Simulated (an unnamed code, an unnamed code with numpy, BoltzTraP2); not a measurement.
## What limits the mobility in RaF2

Wanted: Fröhlich constants, polaron energies and a first estimate of mobilities in RaF2.

Calculated with the unnamed code; DFT PBE, scalar-relativistic, plane waves, PseudoDojo norm-conserving pseudopotentials.

The database entry behind the starting cell is an old determination (1936), so it need not match the best structure at ambient conditions.

## 1. The starting structure

The structure is cubic, space group Fm-3m (No. 225). The conventional cell has a = 6.368 Å, b = 6.368 Å, c = 6.368 Å, α = 90.00°, β = 90.00°, γ = 90.00°. Ra has 8 F at 2.76 Å nearest. Nearest to F lie 4 Ra at 2.76 Å. Farther neighbours and most contacts between anions are not listed.

## 2. The cell as tabulated

The cell keeps its given size, so that the results do not carry the functional's error in volume. Symmetry or small forces leave the ions in place.

Contents of input.yaml:

```yaml
crystal:
  lattice:
    - [0.0, 3.184, 3.184]
    - [3.184, 0.0, 3.184]
    - [3.184, 3.184, 0.0]
  atoms:
    - { symbol: Ra, position: [0.0, 0.0, 0.0] }
    - { symbol: F, position: [0.25, 0.25, 0.25] }
    - { symbol: F, position: [0.75, 0.75, 0.75] }
kpoints:
  mp_grid: { grid: [6, 6, 6] }
hamiltonian:
  xc: pbe
  pseudopotentials: { kind: nc, accuracy: standard }
scf:
  occupations: { method: gaussian, width: 0.02 }
output:
  forces: true
  stress: true
  eigenvalues: true
  populations: true
```

Started as:

```
dft run input.yaml --threads 4 --pin off --max-ram 9216MiB --backend cpu --events-out ev --progress --plain --runs-dir out
```

Numbers of over 12 decimals in the logs are rounded to 6 here.

What it wrote:

```text
Engine: dft, x86_64-unknown-linux-gnu
Pseudopotentials: kind: nc
Pseudopotential: Ra, nc, valence charge 20, recommended cutoff 690 eV (normal), Ra.nc.paw
Pseudopotential: F, nc, valence charge 7, recommended cutoff 1142.878222 eV (normal), F.nc.paw (PseudoDojo's, or run here from an input of PseudoDojo's; its table is named by hamiltonian.pseudopotentials.accuracy)
Functional definition: PBE
[...]
k-point 1: bands = [... 13 lower, 3.9814, 4.7813, 4.9636, 4.9636, 11.8901, 14.8653, 14.8653, 16.6509]
  k-point 2: bands = [... 13 lower, 4.4302, 4.6059, 4.9801, 4.9801, 13.1960, 14.7652, 14.7652, 15.5292]
  k-point 15: bands = [... 13 lower, 4.7664, 4.7955, 4.8584, 4.9246, 12.5969, 14.9758, 15.6616, 16.2383]
--- Löwdin populations: 3 sites ---
  site symbol       q [e]
     0     Ra     19.0220
     1      F      7.4535
     2      F      7.4535
  spilling = 0.002085 (of n_electrons = 34.000000)
[key lines of the parts left out:]
SCF converged after 9 iterations
Free energy (F): -5203.247661 eV
Fermi energy:    8.168302 eV
P = ⅓ Tr σ = 1.7309 GPa (17.309 kbar)
```

Wall time 1.6 s (4 threads of Intel Xeon Platinum 8375C at 2.90GHz (Ice Lake), shared host); peak memory 0.58 GiB; 5.8 s of CPU time.

Numbers from this step:

```
free energy                         : -5203.2477 eV
pressure                            : 1.731 GPa
energy per atom                     : -1734.4159 eV
volume per atom                     : 21.52 Å³/atom
VBM k                               : 0.1667, 0.3333, -0.5
CBM k                               : 0, 0, 0
gap on the ground-state mesh        : 6.113 eV
direct gap on the ground-state mesh : 6.254 eV
```

At this level the gap is 6.11 eV on the k-mesh of the self-consistent run, which can miss the band edges.

## 3. Effective masses

The curvature is taken from levels at small steps around each extremum, in 13 directions and at two step lengths.

input.yaml, the sections that differ from step 2:

```yaml
scf:
  occupations: { method: gaussian, width: 0.01 }
  n_extra_bands: 9
output:
  eigenvalues: true
  eigenstates:
    kpoints:
      - [0.0, 0.0, 0.0]
      - [0.0, 0.004053995, 0.004053995]
      - [0.004053995, 0.0, 0.004053995]
      - [0.004053995, 0.004053995, 0.0]
      - [0.002866607, 0.002866607, 0.005733214]
      - [-0.002866607, 0.002866607, 0.0]
      - [0.002866607, 0.005733214, 0.002866607]
      - [-0.002866607, 0.0, 0.002866607]
      [... 98 more points cut here ...]
checkpoint:
  read: start.run
  write: ck
  compress: false
  write_wavefunctions: false
  write_every: 100000
# crystal, kpoints, hamiltonian: as in step 2
```

What it wrote:

```text
Warning: checkpoint.read: basis.xc_grid differs: saved 2, current 1 (points along each axis for each point of the dense box; where the key is left out runs that use forces, runs that use the stress, dielectric runs by a finite field, finite-displacement phonons, runs of phonons.displacement_patterns under a GGA or a meta-GGA, phonons by method: dfpt, dielectric runs by the response, runs on support functions, runs on [...]
[...]
--- Band table (eV; the first three rows and the last of 16) ---
  k-point 0: bands = [... 13 lower, 3.6975, 4.9708, 4.9708, 4.9708, 11.2246, 14.9650, 14.9650, 17.0630, ... 5 higher]
  k-point 1: bands = [... 13 lower, 3.9817, 4.7815, 4.9639, 4.9639, 11.8901, 14.8653, 14.8653, 16.6510, ... 5 higher]
  k-point 2: bands = [... 13 lower, 4.4304, 4.6061, 4.9803, 4.9803, 13.1961, 14.7652, 14.7652, 15.5293, ... 5 higher]
  k-point 15: bands = [... 13 lower, 4.7667, 4.7958, 4.8586, 4.9249, 12.5969, 14.9758, 15.6616, 16.2383, ... 5 higher]
[key lines of the parts left out:]
SCF converged after 3 iterations
Free energy (F): -5203.247662 eV
Fermi energy:    8.168372 eV
```

The job ended after 7.4 s (4 threads; peak memory 0.75 GiB).

This step gave:

```
gap                             : 6.085 eV
least direct gap at the extrema : 6.254 eV
```

Principal masses from central differences at 0.008 and 0.03 1/Å; none where several bands meet, where no mass tensor could be fitted or where the gap at the point is too small for a parabola. Band extrema:

| band | point | k1 | k2 | k3 | valleys in the zone | degeneracy | E - E_VBM (eV) | direct gap there (eV) | m1 (m_e) | m2 (m_e) | m3 (m_e) | DOS mass of one valley (m_e) | conductivity mass (m_e) | non-parabolicity (1/eV) |
| --- | --- | --- | --- | --- | --- | --- | --- | --- | --- | --- | --- | --- | --- | --- |
| conduction | Γ | 0 | 0 | 0 | 1 | 1 | 6.085 | 6.254 | 0.418 | 0.418 | 0.418 | 0.418 | 0.418 | - |
| valence | Γ-K 0.65 | 0 | 0.2439 | -0.2439 | 12 | 1 | 0 | 8.143 | 2.5 | 3.11 | 7.8 | 3.93 | 3.53 | - |

The refined gap is 6.085 eV, 28 meV under the value on the ground-state mesh, which misses an extremum. Spin–orbit coupling is left out, and with these heavy atoms it can move the edges and change the masses.

## 4. Deformation potentials

Levels of different cells share no zero. Differences between bands need none; single edges are taken against the potential at the nuclei and a deep semicore band.

This step: DFT PBE, scalar-relativistic, plane waves, PseudoDojo norm-conserving pseudopotentials (unnamed code with numpy post-processing).

This step gave:

| Quantity | Value |
| --- | --- |
| bulk modulus | 57.5 GPa |
| conduction volume potential | 1.169 eV, from the deepest semicore band |
| valence volume potential | 4.761 eV, from the deepest semicore band |
| C11 | 84.8 GPa |
| C12 | 43.8 GPa |
| C44 | 22.6 GPa |
| effective acoustic potentials | 1.17 eV, electrons, as the scattering model takes them: the volume part, with a shear part where a uniaxial potential or b and d were obtained; below cubic symmetry the r.m.s. over the strain directions that were run, each counted once |
| volume deformation potential of the gap | -3.593 eV, dE_gap/dlnV |
| pressure coefficient of the gap | 62.5 meV/GPa |

Central differences at +-0.005; hydro per unit volume strain; trig: xy = yz = xz; mean over a degenerate set; potential at the nuclei: smooth potential under a Gaussian of 0.2 Å, mean over atoms; neither reference gives absolute potentials. Deformation, by row:

| strain | band | point | kx (Å⁻¹) | ky (Å⁻¹) | kz (Å⁻¹) | dE/d(strain), from the electrostatic potential at the nuclei (eV) | the same from the deepest semicore band (eV) | lowest branch less the mean (eV) | highest branch less the mean (eV) |
| --- | --- | --- | --- | --- | --- | --- | --- | --- | --- |
| hydro | conduction | Γ | 0 | 0 | 0 | -2.857 | 1.169 | - | - |
| hydro | valence | Γ-K 0.65 | 0 | 0.481 | -0.481 | 0.736 | 4.761 | - | - |
| zz | conduction | Γ | 0 | 0 | 0 | -2.853 | 1.165 | - | - |
| zz | valence | Γ-K 0.65 | 0 | 0.481 | -0.481 | 0.747 | 4.765 | - | - |
| zz | valence | Γ-K 0.65 | 0.481 | -0.481 | 0 | 0.719 | 4.737 | - | - |
| trig | conduction | Γ | 0 | 0 | 0 | 0.002 | 0 | - | - |
| trig | valence | Γ-K 0.65 | 0 | 0.481 | -0.481 | 0.936 | 0.935 | - | - |
| trig | valence | Γ-K 0.65 | -0.481 | 0 | -0.481 | -0.934 | -0.936 | - | - |

One per cent more volume, by uniform scaling, moves the gap of 6.08 eV by -36 meV.

## 5. Zone-centre phonons and dielectric response

The response to fields and displacements at Γ gives ε∞, the Born charges and the optical modes.

This step: DFT PBE, scalar-relativistic, plane waves, PseudoDojo norm-conserving pseudopotentials (unnamed code).

input.yaml, the sections that differ from step 3:

```yaml
scf:
  occupations: { method: fixed }
output:
  eigenvalues: true
phonons:
  method: dfpt
  dielectric: true
  rigid_motions: translations
# crystal, kpoints, hamiltonian: as in step 3
# checkpoint: removed
```

What it wrote:

```text
[...]
Crystal: 3 atoms, lattice volume = 64.558 Å³
Basis set: ecut = 1142.878222 eV, 5769 PW (Γ), exchange–correlation on 100×100×100 points (8 copies of the dense FFT grid, shifted against one another)
Bands: 21, of which v1, the nominal top of the filled ones, is band 17 counted from 1 (16 counted from 0)
Symmetry: 48 space group operations
k-points: 46 of 216 (irreducible under 4 space group operations, time reversal used)
[...]
optical modes at Γ + LO–TO along q̂ = [1.0000, 0.0000, 0.0000]:
      ω (cm⁻¹)  modes    IR ((D/Å)²/amu)
[...]
optical modes at Γ + LO–TO along q̂ = [0.0000, 1.0000, 0.0000]:
      ω (cm⁻¹)  modes    IR ((D/Å)²/amu)
[...]
310.00      1             4.9205
  optical modes at Γ + LO–TO along q̂ = [0.0000, 0.0000, 1.0000]:
      ω (cm⁻¹)  modes    IR ((D/Å)²/amu)
        166.95      2             9.8410
        229.03      3             0.0000
        310.00      1             4.9205
[key lines of the parts left out:]
SCF converged after 11 iterations
Free energy (F): -5203.247661 eV
Fermi energy:    5.112083 eV
```

It took 26 s on 4 threads; peak memory 1.5 GiB.

Numbers from this step:

```
VBM k       : 0.1667, 0.3333, -0.1667
point group : m-3m
```

ε∞:

```
2.38 0.00 0.00
0.00 2.38 0.00
0.00 0.00 2.38
```

ε₀ (ions relaxed, fixed cell):

```
8.22 0.00 0.00
0.00 8.22 0.00
0.00 0.00 8.22
```

Born charge (rows field, columns displacement) (e), principal values of the symmetric part by kind of site:

| atom | atoms with these values | low | middle | high | mean |
| --- | --- | --- | --- | --- | --- |
| Ra1 | 1 | 2.63 | 2.63 | 2.63 | 2.63 |
| F2 | 2 | -1.32 | -1.32 | -1.32 | -1.32 |

In full for F2:

```
-1.32  0.00  0.00
 0.00 -1.32  0.00
 0.00  0.00 -1.32
```

Transverse modes. Lines of the infrared spectrum (strongest = 100):

| position (cm⁻¹) | label | IR intensity ((D/A)^2/amu), degenerate modes summed, relative |
| --- | --- | --- |
| 167 | T1u | 100 |
| 229 | T2g | 0.0 |

No LO-TO term; unit eigenvectors of the mass-weighted matrix. The modes at Γ (shares of kinetic energy by element, %):

| mode | frequency (cm⁻¹) | symmetry | Ra % | F % |
| --- | --- | --- | --- | --- |
| 1 | 0.0 | T1u | 86 | 14 |
| 2 | 0.0 | T1u | 86 | 14 |
| 3 | 0.0 | T1u | 86 | 14 |
| 4 | 166.9 | T1u | 14 | 86 |
| 5 | 166.9 | T1u | 14 | 86 |
| 6 | 166.9 | T1u | 14 | 86 |
| 7 | 229.0 | T2g | 0 | 100 |
| 8 | 229.0 | T2g | 0 | 100 |
| 9 | 229.0 | T2g | 0 | 100 |

Displacements in mode 5 (166.9 cm⁻¹), the largest set to 1:
```
Ra1 -0.17  0.00  0.00
F2   1.00  0.00  0.00
F3   1.00  0.00  0.00
```

Displacements in mode 7 (229.0 cm⁻¹), the largest set to 1:
```
Ra1  0.00  0.00  0.00
F2  -0.28  0.47 -1.00
F3   0.28 -0.47  1.00
```

The ions raise the dielectric constant from 2.38 to 8.22, as means over the axes. At Γ itself the modes leave out the LO-TO term; with it the longitudinal polar modes lie above their transverse partners.

## 6. Models fed with these numbers

The masses and dielectric data now enter closed formulas: Feynman's polaron for polar coupling.

This step: DFT PBE, scalar-relativistic, plane waves, PseudoDojo norm-conserving pseudopotentials (unnamed code with numpy post-processing).

Numbers from this step:

```
electron hydrogenic level : 84.3 meV, effective-mass donor or acceptor, conductivity mass and static constant
electron bohr radius      : 10.4 Å
```

Isotropic Froehlich model, one effective LO mode; binding, v, w, mass and radius near 0 K, while the mobility takes v and w at 300 K. Polarons, by row:

| carrier | Froehlich alpha | alpha hw (meV) | Feynman binding energy (meV) | v | w | model mass v²/w² (band masses) | radius (Å) | Hellwarth mobility at 300 K (cm²/Vs) |
| --- | --- | --- | --- | --- | --- | --- | --- | --- |
| electron | 3.62 | 139 | 148 | 3.53 | 2.38 | 2.19 | 19.3 | 10.8 |
| hole | 11.1 | 427 | 619 | 15.9 | 1.15 | 190 | 2.19 | 0.0797 |

Polar modes alone. Electron mobility, Hellwarth polaron against temperature:

| temperature (K) | electron mobility, Hellwarth polaron (cm²/Vs) |
| --- | --- |
| 100 | 103 |
| 200 | 17.9 |
| 300 | 10.8 |
| 400 | 8.65 |

Polar modes alone. Table of hole mobility, Hellwarth polaron by temperature:

| temperature (K) | hole mobility, Hellwarth polaron (cm²/Vs) |
| --- | --- |
| 100 | 6.34 |
| 200 | 0.292 |
| 300 | 0.0797 |
| 400 | 0.0458 |

Formulas: α = (e²/4πε₀ħ)(1/ε∞ − 1/ε₀)√(m/2ħω) with the density-of-states mass of one valley; Feynman's variational v and w at temperature (Ōsaka), with Hellwarth's mobility on the conductivity mass; acoustic rate ∝ D² kT g(E)/C; Brooks–Herring impurities; elastic rates added at each energy, and the polar term solved with its in-scattering on Rode's ladder of energies E ± ħω; hydrogenic level 13.6 eV · m/ε₀² on the conductivity mass.

The models took:

| Quantity | Value |
| --- | --- |
| masses from | DFT PBE, scalar-relativistic, plane waves, PseudoDojo norm-conserving pseudopotentials  |
| coupling from | DFT PBE, scalar-relativistic, plane waves, PseudoDojo norm-conserving pseudopotentials  |
| ε∞ | 2.383  |
| ε static | 8.215  |
| LO energy | 38.44 meV, effective (Hellwarth-Biaggio B) |
| longitudinal modulus | 86.5 GPa |
| potential reference | deepest semicore band  |
| electron DOS mass | 0.418 m_e, one valley and band |
| electron conductivity mass | 0.418 m_e |
| electron valleys or bands | 1  |
| hole DOS mass | 3.93 m_e, one valley and band |
| hole conductivity mass | 3.53 m_e |
| hole valleys or bands | 12  |

## 7. Summary of results

| Quantity | Value |
| --- | --- |
| electron polaron | α = 3.62, binding 148 meV, Hellwarth mobility (polar modes) 10.8 cm²/Vs at 300 K |
| hole polaron | α = 11.1, binding 619 meV, Hellwarth mobility (polar modes) 0.0797 cm²/Vs at 300 K |
| electron hydrogenic level | 84.3 meV, effective-mass donor or acceptor, conductivity mass and static constant |
| electron bohr radius | 10.4 Å |

In words: The electron couples with intermediate strength. The hole couples strongly (α over 6): the continuum model fails near the lattice spacing, and a small polaron is likely. No relaxation-time mobility is given for the electron: its polar coupling is too strong for a scattering picture. No relaxation-time mobility is given for the hole: its polar coupling is too strong for a scattering picture. The continuum model cannot tell whether a carrier traps itself on a few atoms, as holes do in many halides and oxides. The polaron radius of the hole lies under the size of the cell, where the continuum picture fails. These are closed-form models on parabolic, isotropic bands, good for trends. They leave out intervalley, optical deformation and piezoelectric scattering, so where polar coupling is weak the mobilities can be several times too high, for holes up to ten times. Semilocal functionals usually give gaps that are too small, and light masses that are too light along with them. Spin–orbit coupling is left out, which can shift and split bands of the heavier elements. The cell is held at the given size, where this functional leaves a pressure of 1.7 GPa; gaps, masses and elastic constants belong to that cell.

[Launcher and loader lines and one remark on files are left out of these logs.]

[Logs are printed without paths, hosts, clocks, repeated set-up lines and the standing remarks that a program may print on its own settings, such as how far it seeks lower states.]

[Hosts, paths, dates, database ids (printed as entryN), source tags and the programs' standing remarks are cut or masked in the printed files.]
